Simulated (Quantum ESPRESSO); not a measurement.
# Collinear magnetic orders of MnS2 (Hauerite) with Quantum ESPRESSO, part 2 of 2

Wanted: the moments of MnS2 (Hauerite) and the energy of each order that was tried.

Quantum ESPRESSO 7.5; PBEsol; plane waves with GBRV 1.5 PBEsol potentials, no spin-orbit coupling.

So far, absolute magnetization (μB): step 2 (start 1: ferro ++++) 19.3.

## Step 3: Run 2 (antiferro ++−−)

File pw.in:

```
&CONTROL
  calculation = 'scf'
  prefix = 'pwscf'
  outdir = './tmp'
  pseudo_dir = './pseudo'
  disk_io = 'nowf'
/
&SYSTEM
  ibrav = 0
  nat = 12
  ntyp = 3
  ecutwfc = 40
  ecutrho = 280
  nbnd = 70
  occupations = 'smearing'
  smearing = 'fd'
  degauss = 0.00367493
  nspin = 2
  starting_magnetization(1) = 0.3
  starting_magnetization(2) = -0.3
  starting_magnetization(3) = 0
/
&ELECTRONS
  conv_thr = 2.4d-08
  electron_maxstep = 150
  mixing_beta = 0.3
/
ATOMIC_SPECIES
Mn1    54.9380 mn_pbesol_v1.5.uspp.F.UPF
Mn2    54.9380 mn_pbesol_v1.5.uspp.F.UPF
S      32.0600 s_pbesol_v1.4.uspp.F.UPF
CELL_PARAMETERS angstrom
   6.0970000000    0.0000000000    0.0000000000
   0.0000000000    6.0970000000    0.0000000000
   0.0000000000    0.0000000000    6.0970000000
ATOMIC_POSITIONS crystal
Mn1     0.0000000000    0.0000000000    0.0000000000
Mn1     0.5000000000    0.0000000000    0.5000000000
Mn2     0.5000000000    0.5000000000    0.0000000000
Mn2     0.0000000000    0.5000000000    0.5000000000
S       0.4012000000    0.4012000000    0.4012000000
S       0.0988000000    0.5988000000    0.9012000000
S       0.9012000000    0.0988000000    0.5988000000
S       0.5988000000    0.9012000000    0.0988000000
S       0.5988000000    0.5988000000    0.5988000000
S       0.9012000000    0.4012000000    0.0988000000
S       0.0988000000    0.9012000000    0.4012000000
S       0.4012000000    0.0988000000    0.9012000000
K_POINTS automatic
4 4 4 0 0 0
```

Started as:

```sh
OMP_NUM_THREADS=1 mpirun -n 4 pw.x -nk 4 -in pw.in > pw.out
```

Log:

```text
[banner, memory and clock lines left out]
Program PWSCF v.7.5 starts

     Message from routine setup:
     using ibrav=0 with symmetry is DISCOURAGED, use correct ibrav instead

     bravais-lattice index     =            0
     lattice parameter (alat)  =      11.5217  a.u.
     unit-cell volume          =    1529.4849 (a.u.)^3
     number of atoms/cell      =           12
     number of atomic types    =            3
     number of electrons       =       108.00
     number of Kohn-Sham states=           70
     kinetic-energy cutoff     =      40.0000  Ry
     charge density cutoff     =     280.0000  Ry
     scf convergence threshold =      2.4E-08
     mixing beta               =       0.3000
     number of iterations used =            8  plain     mixing
     Exchange-correlation= SLA  PW   PSX  PSC
                           (   1   4  10   8   0   0   0)

     celldm(1)=  11.521660  celldm(2)=   0.000000  celldm(3)=   0.000000
     celldm(4)=   0.000000  celldm(5)=   0.000000  celldm(6)=   0.000000

     crystal axes: (cart. coord. in units of alat)
               a(1) = (   1.000000   0.000000   0.000000 )
               a(2) = (   0.000000   1.000000   0.000000 )
               a(3) = (   0.000000   0.000000   1.000000 )

     reciprocal axes: (cart. coord. in units 2 pi/alat)
               b(1) = (  1.000000  0.000000  0.000000 )
               b(2) = (  0.000000  1.000000  0.000000 )
               b(3) = (  0.000000  0.000000  1.000000 )

     PseudoPot. # 1 for Mn read from file:
     mn_pbesol_v1.5.uspp.F.UPF
     Pseudo is Ultrasoft + core correction, Zval = 15.0

     PseudoPot. # 2 for Mn read from file:
     mn_pbesol_v1.5.uspp.F.UPF
     Pseudo is Ultrasoft + core correction, Zval = 15.0

     PseudoPot. # 3 for S  read from file:
     s_pbesol_v1.4.uspp.F.UPF
     Pseudo is Ultrasoft + core correction, Zval =  6.0

     atomic species   valence    mass     pseudopotential
     Mn1              15.00    54.93800     Mn( 1.00)
     Mn2              15.00    54.93800     Mn( 1.00)
     S                 6.00    32.06000     S ( 1.00)

     Starting magnetic structure
     atomic species   magnetization
     Mn1             0.300
     Mn2            -0.300
     S               0.000

      4 Sym. Ops., with inversion, found ( 2 have fractional translation)

   Cartesian axes

     site n.     atom                  positions (alat units)
         1        Mn1    tau(   1) = (   0.0000000   0.0000000   0.0000000  )
         2        Mn1    tau(   2) = (   0.5000000   0.0000000   0.5000000  )
         3        Mn2    tau(   3) = (   0.5000000   0.5000000   0.0000000  )
         4        Mn2    tau(   4) = (   0.0000000   0.5000000   0.5000000  )
         5        S      tau(   5) = (   0.4012000   0.4012000   0.4012000  )
         6        S      tau(   6) = (   0.0988000   0.5988000   0.9012000  )
         7        S      tau(   7) = (   0.9012000   0.0988000   0.5988000  )
         8        S      tau(   8) = (   0.5988000   0.9012000   0.0988000  )
         9        S      tau(   9) = (   0.5988000   0.5988000   0.5988000  )
        10        S      tau(  10) = (   0.9012000   0.4012000   0.0988000  )
        11        S      tau(  11) = (   0.0988000   0.9012000   0.4012000  )
        12        S      tau(  12) = (   0.4012000   0.0988000   0.9012000  )

     number of k points=    30  Fermi-Dirac smearing, width (Ry)=  0.0037
                       cart. coord. in units 2pi/alat
        k(    1) = (   0.0000000   0.0000000   0.0000000), wk =   0.0156250
        k(    2) = (   0.0000000   0.0000000   0.2500000), wk =   0.0312500
        k(    3) = (   0.0000000   0.0000000  -0.5000000), wk =   0.0156250
        k(    4) = (   0.0000000   0.2500000   0.2500000), wk =   0.0625000
        k(    5) = (   0.0000000   0.2500000  -0.5000000), wk =   0.0312500
        [... 25 further k-points ...]

     Dense  grid:   121265 G-vectors     FFT dimensions: (  64,  64,  64)

     Smooth grid:    52299 G-vectors     FFT dimensions: (  48,  48,  48)

     Check: negative core charge=   -0.000027
     Generating pointlists ...
     new r_m :   0.1752 (alat units)  2.0191 (a.u.) for type    1
     new r_m :   0.1752 (alat units)  2.0191 (a.u.) for type    2
     new r_m :   0.1412 (alat units)  1.6266 (a.u.) for type    3

     Initial potential from superposition of free atoms

     starting charge     105.9994, renormalised to     108.0000
     Starting wfcs are   84 randomized atomic wfcs

     Self-consistent Calculation

     iteration #  1     ecut=    40.00 Ry     beta= 0.30
     Davidson diagonalization with overlap
     ethr =  1.00E-02,  avg # of iterations =  3.4

     total energy              =   -1036.31401207 Ry
     estimated scf accuracy    <       1.32223382 Ry

     total magnetization       =     0.00 Bohr mag/cell
     absolute magnetization    =    17.64 Bohr mag/cell

     iteration #  2     ecut=    40.00 Ry     beta= 0.30
     Davidson diagonalization with overlap
     ethr =  1.22E-03,  avg # of iterations =  2.1

     total energy              =   -1036.64328473 Ry
     estimated scf accuracy    <       0.20244943 Ry

     total magnetization       =    -0.00 Bohr mag/cell
     absolute magnetization    =    17.45 Bohr mag/cell

     [... further iterations left out ...]

     iteration # 13     ecut=    40.00 Ry     beta= 0.30
     Davidson diagonalization with overlap
     ethr =  2.78E-11,  avg # of iterations =  3.3

     negative rho (up, down):  9.213E-04 9.213E-04

     total energy              =   -1036.68629968 Ry
     estimated scf accuracy    <       0.00000004 Ry

     total magnetization       =    -0.00 Bohr mag/cell
     absolute magnetization    =    18.01 Bohr mag/cell

     iteration # 14     ecut=    40.00 Ry     beta= 0.30
     Davidson diagonalization with overlap
     ethr =  2.78E-11,  avg # of iterations =  3.1

     negative rho (up, down):  9.212E-04 9.212E-04

     Magnetic moment per site  (integrated on atomic sphere of radius R)
     atom   1 (R=0.175)  charge= 13.1933  magn=  4.1012
     atom   2 (R=0.175)  charge= 13.1933  magn=  4.1012
     atom   3 (R=0.175)  charge= 13.1933  magn= -4.1012
     atom   4 (R=0.175)  charge= 13.1933  magn= -4.1012
     atom   5 (R=0.141)  charge=  3.1279  magn= -0.0199
     atom   6 (R=0.141)  charge=  3.1279  magn= -0.0199
     atom   7 (R=0.141)  charge=  3.1279  magn=  0.0199
     atom   8 (R=0.141)  charge=  3.1279  magn=  0.0199
     atom   9 (R=0.141)  charge=  3.1279  magn= -0.0199
     atom  10 (R=0.141)  charge=  3.1279  magn= -0.0199
     atom  11 (R=0.141)  charge=  3.1279  magn=  0.0199
     atom  12 (R=0.141)  charge=  3.1279  magn=  0.0199

     End of self-consistent calculation

     [... lines left out ...]
     the Fermi energy is     8.8648 ev

!    total energy              =   -1036.68629970 Ry
     estimated scf accuracy    <          1.7E-09 Ry
     smearing contrib. (-TS)   =      -0.00068944 Ry
     internal energy E=F+TS    =   -1036.68561026 Ry

     The total energy is F=E-TS. E is the sum of the following terms:
     one-electron contribution =    -592.92854879 Ry
     hartree contribution      =     335.30396947 Ry
     xc contribution           =    -172.48384795 Ry
     ewald contribution        =    -606.57718300 Ry

     total magnetization       =     0.00 Bohr mag/cell
     absolute magnetization    =    18.01 Bohr mag/cell

     convergence has been achieved in  14 iterations
```

Elapsed: 3.7 min, on 4 MPI ranks of Arm Neoverse V2, shared host; peak memory 1.4 GiB.

Spin moment in the atom's sphere by atom:

| atom | spin moment in the atom's sphere (μB) |
| --- | --- |
| Mn1 | 4.10 |
| Mn2 | 4.10 |
| Mn3 | -4.10 |
| Mn4 | -4.10 |
| S5 | -0.02 |
| S6 | -0.02 |
| S7 | 0.02 |
| S8 | 0.02 |
| S9 | -0.02 |
| S10 | -0.02 |
| S11 | 0.02 |
| S12 | 0.02 |

This step gave:

```yaml
smearing_term_ts: 0.009380 eV
magnetization: 0 μB
absolute_magnetization: 18.02 μB
final_state: antiferromagnetic
```

Spin density in the ac plane at fractional y = 0.000, with atoms of Mn within 0.2 Å of it.

Ten even steps from '_' (0.0 e/Å³) to '@' (6.2 e/Å³), each cell a mean:
```
##--__________________________..++
..______________________________..
__________________________________
__________________________________
__________________________________
__________________________________
________________....______________
______________--##++..____________
______________--@@##..____________
______________..==::______________
__________________________________
__________________________________
__________________________________
__________________________________
__________________________________
==..____________________________--
@@==__________________________..##
```
Columns run along a (6.1 Å), rows up along c (6.1 Å). Atoms in or near the plane, at fractional coordinates: Mn at (0.00, 0.00), Mn at (0.50, 0.50).

Valence density in the ac plane at fractional y = 0.000, with atoms of Mn within 0.2 Å of it. It is the smooth field of the valence electrons, not physical close to the nuclei.

Values in e/Å³, 9 rows by 16 columns, each cell a mean:
```
10  4  0  0  1  1  1  1  1  0  0  0  0  0  1  8
 0  0  0  0  0  1  1  1  0  0  0  0  0  0  0  0
 0  0  0  0  0  0  0  0  0  0  0  0  0  1  1  1
 1  0  0  0  0  0  1  5  6  2  0  0  1  1  1  1
 1  1  1  1  0  0  2 14 15  7  1  0  0  0  1  1
 1  1  1  1  0  0  0  2  2  1  0  0  0  0  0  0
 0  1  0  0  0  0  0  0  0  0  0  0  0  0  0  0
 1  1  0  0  0  0  0  0  1  1  1  1  0  0  0  1
13  6  1  0  0  0  1  1  1  1  1  1  0  0  2 12
```
Columns run along a (6.1 Å), rows up along c (6.1 Å). Atoms in or near the plane, at fractional coordinates: Mn at (0.00, 0.00), Mn at (0.50, 0.50).

## Step 4: Run 3, typed as ferri +++−

Changes to pw.in since step 3:

```diff
@@ -13,3 +13,3 @@
   ecutrho = 280
-  nbnd = 70
+  nbnd = 74
   occupations = 'smearing'
@@ -38,3 +38,3 @@
 Mn1     0.5000000000    0.0000000000    0.5000000000
-Mn2     0.5000000000    0.5000000000    0.0000000000
+Mn1     0.5000000000    0.5000000000    0.0000000000
 Mn2     0.0000000000    0.5000000000    0.5000000000
```

Log:

```text
     [... lines left out ...]
Program PWSCF v.7.5 starts
     [... lines left out ...]
     number of atoms/cell      =           12
     [... lines left out ...]
     number of electrons       =       108.00
     number of Kohn-Sham states=           74
     kinetic-energy cutoff     =      40.0000  Ry
     charge density cutoff     =     280.0000  Ry
     scf convergence threshold =      2.4E-08
     [... lines left out ...]
      6 Sym. Ops., with inversion, found ( 4 have fractional translation)
     [... lines left out ...]
     number of k points=    14  Fermi-Dirac smearing, width (Ry)=  0.0037
     [... lines left out ...]
     iteration # 12     ecut=    40.00 Ry     beta= 0.30
     [... lines left out ...]
     Magnetic moment per site  (integrated on atomic sphere of radius R)
     atom   1 (R=0.175)  charge= 13.1858  magn=  4.1559
     atom   2 (R=0.175)  charge= 13.1858  magn=  4.1559
     atom   3 (R=0.175)  charge= 13.1858  magn=  4.1559
     atom   4 (R=0.175)  charge= 13.2022  magn= -4.0197
     atom   5 (R=0.141)  charge=  3.1281  magn=  0.0260
     atom   6 (R=0.141)  charge=  3.1281  magn=  0.0260
     atom   7 (R=0.141)  charge=  3.1281  magn=  0.0260
     atom   8 (R=0.141)  charge=  3.1325  magn=  0.0598
     atom   9 (R=0.141)  charge=  3.1281  magn=  0.0260
     atom  10 (R=0.141)  charge=  3.1281  magn=  0.0260
     atom  11 (R=0.141)  charge=  3.1281  magn=  0.0260
     atom  12 (R=0.141)  charge=  3.1325  magn=  0.0598
     [... lines left out ...]
     the Fermi energy is     8.8933 ev
!    total energy              =   -1036.67378556 Ry
     estimated scf accuracy    <          7.7E-09 Ry
     smearing contrib. (-TS)   =      -0.00191676 Ry
     [... lines left out ...]
     total magnetization       =     9.70 Bohr mag/cell
     absolute magnetization    =    18.32 Bohr mag/cell
     convergence has been achieved in  12 iterations
```

Wall time 95 s (4 MPI ranks); peak memory 1.1 GiB.

Spin moment in the atom's sphere by atom:

| atom | spin moment in the atom's sphere (μB) |
| --- | --- |
| Mn1 | 4.16 |
| Mn2 | 4.16 |
| Mn3 | 4.16 |
| Mn4 | -4.02 |
| S5 | 0.03 |
| S6 | 0.03 |
| S7 | 0.03 |
| S8 | 0.06 |
| S9 | 0.03 |
| S10 | 0.03 |
| S11 | 0.03 |
| S12 | 0.06 |

This step gave:

```
smearing term TS       : 0.02608 eV
magnetization          : 9.7 μB
absolute magnetization : 18.32 μB
final state            : ferrimagnetic
```

## Step 5: Ranking

An order is kept where moments of 0.15 μB or more survive with the typed signs; meshes match where a doubled cell samples the same k points as the first cell.

Ferrimagnetic means that a moment over 0.15 μB on a transition or rare-earth metal, induced ones included, opposes the net moment. Orders:

| start | final state | typed order kept | energy over the lowest (meV a seeded atom) | largest site moment (μB) | net moment (μB a cell of the first run) | mesh matched | CPU time (s) |
| --- | --- | --- | --- | --- | --- | --- | --- |
| ferro ++++ | ferromagnetic | yes | 168.2 | 4.206 | 19.3 | yes | 348.6 |
| antiferro ++-- | antiferromagnetic | yes | 0 | 4.101 | 0 | yes | 877.9 |
| ferri +++- | ferrimagnetic | yes | 42.57 | 4.156 | 9.7 | yes | 380.8 |

## Step 6: What came out

* lowest state found: antiferromagnetic (from antiferro ++--)
* largest site moment: 4.10 μB
* next state with moments: ferrimagnetic, 42.6 meV a seeded atom higher

Only these 3 starts were compared; other wavevectors, canted and longer-period orders were not. No Hubbard term acts here. In such compounds local and semilocal functionals without one often delocalise the d electrons, and can shrink or lose moments and miss the size, sign and order of the couplings.

[Logs and program files are shortened in this print: banners, set-up blocks, solver, clock and traceback lines can be left out without a mark of their own.]

[Logs are printed without paths, hosts, clocks, repeated set-up lines and the standing remarks that a program may print on its own settings, such as how far it seeks lower states.]

[Hosts, paths, dates, database ids (printed as entryN), source tags and the programs' standing remarks are cut or masked in the printed files.]

[Where a cell is said to come from a database of computed structures, the database is the Materials Project.]
